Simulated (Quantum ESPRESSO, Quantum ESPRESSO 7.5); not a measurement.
# Tuning the work function of V(100)

Aim: how a monolayer of each of several elements shifts the work function of V(100).

Program: Quantum ESPRESSO 7.5. Level of theory: plane-wave DFT, LDA, GBRV ultrasoft pseudopotentials (geometry by pw.x at PBE, GBRV ultrasoft). Results are calculated unless marked as measured.

**What experiment says.**

“Anisotropic work function of elemental crystals” (2019, arxiv:1902.07811) quotes from earlier work for V (polycrystalline sample, no single face): work function, loosely compared (polycrystalline sample, no single face) 4.3 eV.

Most raw output is cut from this account.

## (1) Starting point

The cell holds 5 atoms: 5 V. Cell: a = 3.020 Å, b = 3.020 Å, c = 22.040 Å, α = 90.0°, β = 90.0°, γ = 90.0°. It derives from V. Vacuum lies along c.

This is the clean slab. Each overlayer is one atom a surface cell, set on the top site and held there by symmetry.

This run has no spin polarisation, although V can carry a moment. A spin-polarised state was not tried and may lie lower.

## (2) Relaxing the ions, clean face, with nosym = False

A first try, with the settings that serve most slabs.

The input, clean.relax.try.in:

```
&control
  prefix = 'clean.relax'
  outdir = './out'
  pseudo_dir = './pseudo'
  nstep = 40
  forc_conv_thr = 0.001
  calculation = 'relax'
/
&system
  ibrav = 0
  nat = 5
  ntyp = 1
  ecutwfc = 40
  ecutrho = 200
  occupations = 'smearing'
  smearing = 'mv'
  degauss = 0.02
/
&electrons
  conv_thr = 1e-07
  mixing_beta = 0.4
  electron_maxstep = 120
  mixing_mode = 'local-TF'
/
&ions
/
ATOMIC_SPECIES
  V   50.9415  v_pbe_v1.4.uspp.F.UPF
CELL_PARAMETERS angstrom
  3.02000000000000 0.00000000000000 0.00000000000000
  0.00000000000000 3.02000000000000 0.00000000000000
  0.00000000000000 0.00000000000000 22.04000000000000
ATOMIC_POSITIONS crystal
  V   0.000000000000 0.000000000000 0.362976406534 0 0 0
  V   0.500000000000 0.500000000000 0.431488203267 0 0 0
  V   0.000000000000 0.000000000000 0.500000000000 0 0 0
  V   0.500000000000 0.500000000000 0.568511796733
  V   0.000000000000 0.000000000000 0.637023593466
K_POINTS automatic
  8 8 1 0 0 0
```

Run with:

```sh
OMP_NUM_THREADS=1 mpirun -n 4 pw.x -nk 4 -in clean.relax.try.in > clean.relax.try.out
```

Elapsed: 49 s, on 4 MPI ranks of Arm Neoverse V2, shared host; peak memory 0.56 GiB.

This try failed: “checkallsym (1): some of the original symmetry operations not satisfied”.

The message: “checkallsym (1): some of the original symmetry operations not satisfied”. The slab starts symmetric, and holding atoms on one side alone breaks that symmetry at the first step; without symmetry the check falls away, at the price of more k points.

## (3) Relaxing the ions, clean face

The run is repeated without symmetry.

The upper layers and the overlayer are relaxed in a plain periodic cell; the small field of the images is left in for this step. Atoms flagged 0 0 0 are held.

clean.relax.in, as its differences from the input of step 2:

```diff
@@ -17,2 +17,3 @@
   degauss = 0.02
+  nosym = .true.
 /
```

Run with:

```sh
OMP_NUM_THREADS=1 mpirun -n 4 pw.x -nk 4 -in clean.relax.in > clean.relax.out
```

Wall time 11 min (4 MPI ranks); peak memory 0.63 GiB.

Relaxation path:

```
step  energy less that of the first step (eV)  largest force (eV/Å)
   1                                   0.0000                1.2546
   2                                  -0.0455                1.1087
   3                                  -0.0845                0.9328
   4                                  -0.1242                0.6435
   5                                  -0.1470                0.3994
   6                                  -0.1505                0.3832
   7                                  -0.1548                0.3455
   8                                  -0.1603                0.2786
   9                                  -0.1664                0.1739
  10                                  -0.1700                0.0075
  11                                  -0.1700                0.0002
```

The atoms that moved most (Å):

```
atom     dx     dy      dz  length
  V5  0.000  0.000  -0.240   0.240
```

Final coordinates:

```cif
data_structure
_symmetry_space_group_name_H-M 'P 1'
_symmetry_Int_Tables_number 1
_cell_length_a 3.0200
_cell_length_b 3.0200
_cell_length_c 22.0400
_cell_angle_alpha 90.000
_cell_angle_beta 90.000
_cell_angle_gamma 90.000
_cell_volume 201.01
loop_
_atom_site_label
_atom_site_type_symbol
_atom_site_fract_x
_atom_site_fract_y
_atom_site_fract_z
_atom_site_occupancy
V1 V 0.00000 0.00000 0.36298 1
V2 V 0.50000 0.50000 0.43149 1
V3 V 0.00000 0.00000 0.50000 1
V4 V 0.50000 0.50000 0.56863 1
V5 V 0.00000 0.00000 0.62613 1
```

The relaxation lowers the energy by 34 meV an atom. On the free atoms the largest force ends at 0.000 eV/Å.

Read from the output:

| Property | Result |
| --- | --- |
| free energy | -9866.3005 eV |
| Fermi energy | 3.28 eV |

## (4) SCF with pw.x, clean face

The effective screening medium with bc1 puts vacuum on both sides and removes the images along the normal. The slab must sit about z = 0, symmetry is kept, and the .esm1 file holds the planar potential.

Level of this step: plane-wave DFT, LDA, GBRV ultrasoft pseudopotentials (Quantum ESPRESSO 7.5).

The input, clean.esm.in:

```
&control
  prefix = 'clean.esm'
  outdir = './out'
  pseudo_dir = './pseudo'
  calculation = 'scf'
  tprnfor = .true.
/
&system
  ibrav = 0
  nat = 5
  ntyp = 1
  ecutwfc = 40
  ecutrho = 200
  occupations = 'smearing'
  smearing = 'mv'
  degauss = 0.02
  assume_isolated = 'esm'
  esm_bc = 'bc1'
/
&electrons
  conv_thr = 1e-07
  mixing_beta = 0.4
  electron_maxstep = 120
  mixing_mode = 'local-TF'
/
ATOMIC_SPECIES
  V   50.9415  v_lda_v1.4.uspp.F.UPF
CELL_PARAMETERS angstrom
  3.02000000000000 0.00000000000000 0.00000000000000
  0.00000000000000 3.02000000000000 0.00000000000000
  0.00000000000000 0.00000000000000 22.04000000000000
ATOMIC_POSITIONS crystal
  V   0.000000000000 0.000000000000 -0.131578177850
  V   0.500000000000 0.500000000000 -0.063066381050
  V   0.000000000000 0.000000000000 0.005445415650
  V   0.499999981100 0.500000024800 0.074071098850
  V   -0.000000043500 0.000000053400 0.131578177850
K_POINTS automatic
  8 8 1 0 0 0
```

Run with:

```sh
OMP_NUM_THREADS=1 mpirun -n 4 pw.x -nk 4 -in clean.esm.in > clean.esm.out
```

Elapsed: 1.7 min, on 4 MPI ranks; peak memory 0.58 GiB.

Read from the output:

* free energy: -9865.9311 eV
* Fermi energy: -4.015 eV
* vacuum line at the lower end of the cell, over the Fermi level: 4.078 eV
* vacuum line at the upper end of the cell, over the Fermi level: 3.952 eV

The potential energy, planar mean oscillates, so the rows of the table below give means over windows of 1.49 Å about each position, cut where the curve ends. Its maxima inside the range that stand out by 2 % of the span (Å: eV): -2.2: -5.62, -0.7: -5.69, 0.9: -5.58, 2.3: -9.78. Its minima: -2.9: -14.0, -1.4: -13.7, 0.1: -13.8, 1.6: -14.0, 2.9: -14.3.

Electrostatic potential energy of an electron; zero at the Fermi level. Potential energy, planar mean against z; means over each step:

```
 z (Å)  potential energy, planar mean (eV)
-10.28                                4.08
 -8.79                                4.08
 -7.29                                4.07
 -5.80                                3.98
 -4.31                                1.83
 -2.82                               -9.59
 -1.33                               -9.72
  0.16                               -9.80
  1.65                               -10.7
  3.14                               -8.91
  4.63                                2.87
  6.12                                3.91
  7.61                                3.95
  9.10                                3.95
 10.59                                3.95
```

The vacuum levels are read from the outermost 0.7 Å of the cell on either side.

The run needed 50 iterations to bring the estimated error under 1e-07 Ry; the largest force on any atom, held or free, is 1.98 eV/Å.

Inside the slab this potential holds the local part of the pseudopotentials, which can be repulsive at the nuclei; only its value in the vacuum has a meaning of its own.

## (5) Projections on atomic orbitals, clean face

projwfc.x splits the states by atom and orbital; the spilling says how much the atomic basis misses.

The input, clean.pdos.in:

```
&projwfc
  prefix = 'clean.esm'
  outdir = './out'
  filpdos = 'clean.pdos'
  Emin = -12.015
  Emax = -0.015
  DeltaE = 0.1
  ngauss = 0
  degauss = 0.01
/
```

Run with:

```sh
OMP_NUM_THREADS=1 mpirun -n 4 projwfc.x -in clean.pdos.in > clean.pdos.out
```

Wall time 1.1 s (4 MPI ranks); peak memory 0.09 GiB; 3.9 s of CPU time.

This step gave:

- spilling of the projection: 0.0099

Projected DOS an atom over height of the atomic layer and energy from the Fermi level. Columns are the atomic layers from the bottom up.

Ten even steps from '0' (0.00 states/eV) to '9' (3.13 states/eV), each cell a mean:
```
62317
93328
63234
64546
75666
55455
33243
45443
23443
12332
00110
01110
00000
00000
00000
00000
00000
00000
00000
00000
00000
00000
```
Columns: height of the atomic layer (Å) from -2.90 to 2.90 (not evenly spaced); rows upwards: energy from the Fermi level (eV) from -8 to 0.9.

The atomic orbitals miss 1.0 % of the occupied states; for empty states the projections can miss much more.

## (6) Relaxing the ions, F overlayer

Level of this step: plane-wave DFT, PBE, GBRV ultrasoft pseudopotentials (Quantum ESPRESSO 7.5).

System of this step: V(100), 5 layers, one monolayer of F on top sites. The cell holds 6 atoms: 5 V and 1 F. Cell: a = 3.020 Å, b = 3.020 Å, c = 25.040 Å, α = 90.0°, β = 90.0°, γ = 90.0°. It derives from V. Vacuum lies along c.

The input, F.relax.in:

```
&control
  prefix = 'F.relax'
  outdir = './out'
  pseudo_dir = './pseudo'
  nstep = 40
  forc_conv_thr = 0.001
  calculation = 'relax'
/
&system
  ibrav = 0
  nat = 6
  ntyp = 2
  ecutwfc = 40
  ecutrho = 200
  occupations = 'smearing'
  smearing = 'mv'
  degauss = 0.02
/
&electrons
  conv_thr = 1e-07
  mixing_beta = 0.4
  electron_maxstep = 120
  mixing_mode = 'local-TF'
/
&ions
/
ATOMIC_SPECIES
  V   50.9415  v_pbe_v1.4.uspp.F.UPF
  F   18.9984  f_pbe_v1.4.uspp.F.UPF
CELL_PARAMETERS angstrom
  3.02000000000000 0.00000000000000 0.00000000000000
  0.00000000000000 3.02000000000000 0.00000000000000
  0.00000000000000 0.00000000000000 25.04000000000000
ATOMIC_POSITIONS crystal
  V   0.000000000000 0.000000000000 0.331469648562 0 0 0
  V   0.500000000000 0.500000000000 0.391773162939 0 0 0
  V   0.000000000000 0.000000000000 0.452076677316 0 0 0
  V   0.500000000000 0.500000000000 0.512380191693
  V   0.000000000000 0.000000000000 0.572683706070
  F   0.000000000000 0.000000000000 0.656549520767
K_POINTS automatic
  8 8 1 0 0 0
```

Run with:

```sh
OMP_NUM_THREADS=1 mpirun -n 4 pw.x -nk 4 -in F.relax.in > F.relax.out
```

It took 11 min on 4 MPI ranks; peak memory 0.68 GiB.

Relaxation path:

```
step  energy less that of the first step (eV)  largest force (eV/Å)
   1                                   0.0000                4.4004
   2                                  -0.6577                3.5522
   3                                  -1.0039                0.5414
   4                                  -1.0184                0.5983
   5                                  -1.0359                0.5124
   6                                  -1.0541                0.3994
   7                                  -1.0686                0.2777
   8                                  -1.0744                0.4267
   9                                  -1.0824                0.5007
  10                                  -1.0928                0.4908
  11                                  -1.1068                0.3232
  12                                  -1.1115                0.0800
  13                                  -1.1120                0.0108
```

The atoms that moved most (Å):

```
atom     dx     dy      dz  length
  F6  0.000  0.000  -0.424   0.424
  V5  0.000  0.000  -0.059   0.059
  V4  0.000  0.000  -0.014   0.014
```

Final coordinates:

```cif
data_structure
_symmetry_space_group_name_H-M 'P 1'
_symmetry_Int_Tables_number 1
_cell_length_a 3.0200
_cell_length_b 3.0200
_cell_length_c 25.0400
_cell_angle_alpha 90.000
_cell_angle_beta 90.000
_cell_angle_gamma 90.000
_cell_volume 228.37
loop_
_atom_site_label
_atom_site_type_symbol
_atom_site_fract_x
_atom_site_fract_y
_atom_site_fract_z
_atom_site_occupancy
V1 V 0.00000 0.00000 0.33147 1
V2 V 0.50000 0.50000 0.39177 1
V3 V 0.00000 0.00000 0.45208 1
V4 V 0.50000 0.50000 0.51183 1
V5 V 0.00000 0.00000 0.57034 1
F6 F 0.00000 0.00000 0.63963 1
```

The relaxation lowers the energy by 185 meV an atom. On the free atoms the largest force ends at 0.011 eV/Å.

Read from the output:

| Item | Value |
| --- | --- |
| free energy | -10529.8055 eV |
| Fermi energy | 1.604 eV |

## (7) Self-consistent run, F overlayer

Level of this step: plane-wave DFT, LDA, GBRV ultrasoft pseudopotentials (Quantum ESPRESSO 7.5).

The input, F.esm.in:

```
&control
  prefix = 'F.esm'
  outdir = './out'
  pseudo_dir = './pseudo'
  calculation = 'scf'
  tprnfor = .true.
/
&system
  ibrav = 0
  nat = 6
  ntyp = 2
  ecutwfc = 40
  ecutrho = 200
  occupations = 'smearing'
  smearing = 'mv'
  degauss = 0.02
  assume_isolated = 'esm'
  esm_bc = 'bc1'
/
&electrons
  conv_thr = 1e-07
  mixing_beta = 0.4
  electron_maxstep = 120
  mixing_mode = 'local-TF'
/
ATOMIC_SPECIES
  V   50.9415  v_lda_v1.4.uspp.F.UPF
  F   18.9984  f_lda_v1.4.uspp.F.UPF
CELL_PARAMETERS angstrom
  3.02000000000000 0.00000000000000 0.00000000000000
  0.00000000000000 3.02000000000000 0.00000000000000
  0.00000000000000 0.00000000000000 25.04000000000000
ATOMIC_POSITIONS crystal
  V   0.000000000000 0.000000000000 -0.154081934600
  V   0.500000000000 0.500000000000 -0.093778420300
  V   0.000000000000 0.000000000000 -0.033474905900
  V   0.500000000000 0.500000000000 0.026275567600
  V   0.000000000000 0.000000000000 0.084784503000
  F   0.000000000000 0.000000000000 0.154081934600
K_POINTS automatic
  8 8 1 0 0 0
```

Run with:

```sh
OMP_NUM_THREADS=1 mpirun -n 4 pw.x -nk 4 -in F.esm.in > F.esm.out
```

Elapsed: 1.9 min, on 4 MPI ranks; peak memory 0.51 GiB.

Read from the output:

```
free energy                                                    : -10528.5009 eV
Fermi energy                                                   : -5.876 eV
vacuum line at the lower end of the cell, over the Fermi level : 4.083 eV
vacuum line at the upper end of the cell, over the Fermi level : 7.668 eV
```

The potential energy, planar mean oscillates, so the rows of the table below give means over windows of 1.51 Å about each position, cut where the curve ends. Its maxima inside the range that stand out by 2 % of the span (Å: eV): -3.1: -5.60, -1.6: -5.61, -0.1: -5.71, 1.4: -6.38, 3.2: 2.24. Its minima: -3.8: -13.9, -2.3: -13.7, -0.8: -13.7, 0.7: -13.6, 2.1: -14.0, 3.8: -1.84.

Electrostatic potential energy of an electron; zero at the Fermi level. Table of potential energy, planar mean by z; means over each step:

```
 z (Å)  potential energy, planar mean (eV)
-11.76                                4.08
-10.25                                4.08
 -8.74                                4.08
 -7.23                                4.05
 -5.72                                3.19
 -4.21                               -7.75
 -2.71                               -9.71
 -1.20                               -9.73
  0.31                               -9.76
  1.82                               -10.1
  3.33                              -0.666
  4.85                                6.39
  6.35                                7.67
  7.86                                7.67
  9.37                                7.67
 10.88                                7.67
 12.39                                7.67
```

The covered face stands at 7.67 eV against 3.95 eV when clean.

Inside the slab this potential holds the local part of the pseudopotentials, which can be repulsive at the nuclei; only its value in the vacuum has a meaning of its own.

## (8) Projected density of states, F overlayer

The input, F.pdos.in:

```
&projwfc
  prefix = 'F.esm'
  outdir = './out'
  filpdos = 'F.pdos'
  Emin = -13.876
  Emax = -1.876
  DeltaE = 0.1
  ngauss = 0
  degauss = 0.01
/
```

Run with:

```sh
OMP_NUM_THREADS=1 mpirun -n 4 projwfc.x -in F.pdos.in > F.pdos.out
```

Elapsed: 1.2 s, on 4 MPI ranks; peak memory 0.09 GiB; 4.4 s of CPU time.

Read from the output:

* spilling of the projection: 0.0095

Projected DOS an atom over height of the atomic layer and energy from the Fermi level. Columns are the atomic layers from the bottom up.

Values in states/eV, 22 rows by 6 columns, each cell a mean:
```
1.90 0.61 0.70 0.52 2.78 0.22
3.43 1.12 0.88 0.86 1.22 0.09
2.18 1.33 1.11 1.42 1.29 0.08
2.19 1.36 1.88 1.70 1.56 0.11
1.91 1.84 2.37 2.03 1.55 0.11
1.76 1.76 1.16 1.68 1.16 0.11
1.06 1.24 0.82 1.25 0.99 0.07
1.34 1.44 1.28 1.30 1.28 0.08
0.94 1.35 1.47 1.09 0.54 0.04
0.51 0.75 0.90 0.71 0.38 0.03
0.21 0.31 0.26 0.32 0.15 0.02
0.19 0.32 0.30 0.30 0.12 0.04
0.14 0.12 0.06 0.16 0.31 2.07
0.12 0.22 0.22 0.17 0.35 2.25
0.04 0.09 0.08 0.05 0.42 2.74
0.05 0.11 0.12 0.10 0.88 5.05
0.02 0.06 0.10 0.11 0.11 0.47
0.01 0.02 0.02 0.02 0.01 0.02
0.00 0.00 0.00 0.00 0.00 0.00
0.00 0.00 0.00 0.00 0.00 0.00
0.00 0.00 0.00 0.00 0.00 0.00
0.00 0.00 0.00 0.00 0.00 0.00
```
Columns: height of the atomic layer (Å) from -3.86 to 3.86 (not evenly spaced); rows upwards: energy from the Fermi level (eV) from -8.00 to 0.900.

The atomic orbitals miss 0.9 % of the occupied states; for empty states the projections can miss much more.

## (9) Relaxing the ions, Br overlayer

Level of this step: plane-wave DFT, PBE, GBRV ultrasoft pseudopotentials (Quantum ESPRESSO 7.5).

System of this step: V(100), 5 layers, one monolayer of Br on top sites. The cell holds 6 atoms: 5 V and 1 Br. Its edges and angles: a = 3.020 Å, b = 3.020 Å, c = 25.040 Å, α = 90.0°, β = 90.0°, γ = 90.0°. It derives from V. Vacuum lies along c.

The input, Br.relax.in:

```
&control
  prefix = 'Br.relax'
  outdir = './out'
  pseudo_dir = './pseudo'
  nstep = 40
  forc_conv_thr = 0.001
  calculation = 'relax'
/
&system
  ibrav = 0
  nat = 6
  ntyp = 2
  ecutwfc = 40
  ecutrho = 200
  occupations = 'smearing'
  smearing = 'mv'
  degauss = 0.02
/
&electrons
  conv_thr = 1e-07
  mixing_beta = 0.4
  electron_maxstep = 120
  mixing_mode = 'local-TF'
/
&ions
/
ATOMIC_SPECIES
  V   50.9415  v_pbe_v1.4.uspp.F.UPF
  Br  79.9040  br_pbe_v1.4.uspp.F.UPF
CELL_PARAMETERS angstrom
  3.02000000000000 0.00000000000000 0.00000000000000
  0.00000000000000 3.02000000000000 0.00000000000000
  0.00000000000000 0.00000000000000 25.04000000000000
ATOMIC_POSITIONS crystal
  V   0.000000000000 0.000000000000 0.331469648562 0 0 0
  V   0.500000000000 0.500000000000 0.391773162939 0 0 0
  V   0.000000000000 0.000000000000 0.452076677316 0 0 0
  V   0.500000000000 0.500000000000 0.512380191693
  V   0.000000000000 0.000000000000 0.572683706070
  Br  0.000000000000 0.000000000000 0.681709265176
K_POINTS automatic
  8 8 1 0 0 0
```

Run with:

```sh
OMP_NUM_THREADS=1 mpirun -n 4 pw.x -nk 4 -in Br.relax.in > Br.relax.out
```

Wall time 13 min (4 MPI ranks); peak memory 0.66 GiB; 52 min of CPU time.

Step by step:

```
step  energy less that of the first step (eV)  largest force (eV/Å)
   1                                   0.0000                1.2272
   2                                  -0.0404                1.2235
   3                                  -0.0831                1.2123
   4                                  -0.1435                1.1748
   5                                  -0.2250                1.0522
   6                                  -0.3100                0.5770
   7                                  -0.3180                0.7245
   8                                  -0.3293                0.3403
   9                                  -0.3352                0.2810
  10                                  -0.3416                0.2345
  11                                  -0.3512                0.2208
  12                                  -0.3635                0.1946
  13                                  -0.3771                0.1719
  14                                  -0.3864                0.1172
  15                                  -0.3869                0.0851
  16                                  -0.3872                0.0476
  17                                  -0.3873                0.0095
```

The atoms that moved most (Å):

```
atom     dx     dy      dz  length
 Br6  0.000  0.000  -0.479   0.479
  V5  0.000  0.000  -0.088   0.088
```

The relaxation lowers the energy by 65 meV an atom. On the free atoms the largest force ends at 0.009 eV/Å.

Numbers from this step:

| Property | Result |
| --- | --- |
| free energy | -10504.8799 eV |
| Fermi energy | 3.134 eV |

(Part 1 of 2 ends here.)

[Logs are printed without paths, hosts, clocks, repeated set-up lines and the standing remarks that a program may print on its own settings, such as how far it seeks lower states.]

[Hosts, paths, dates, database ids (printed as entryN), source tags and the programs' standing remarks are cut or masked in the printed files.]

[Maps of the electrostatic potential energy from the unnamed code leave out the sawtooth potential of an applied field or a dipole correction, so their vacuum need not be flat; planar profiles and work functions include it.]
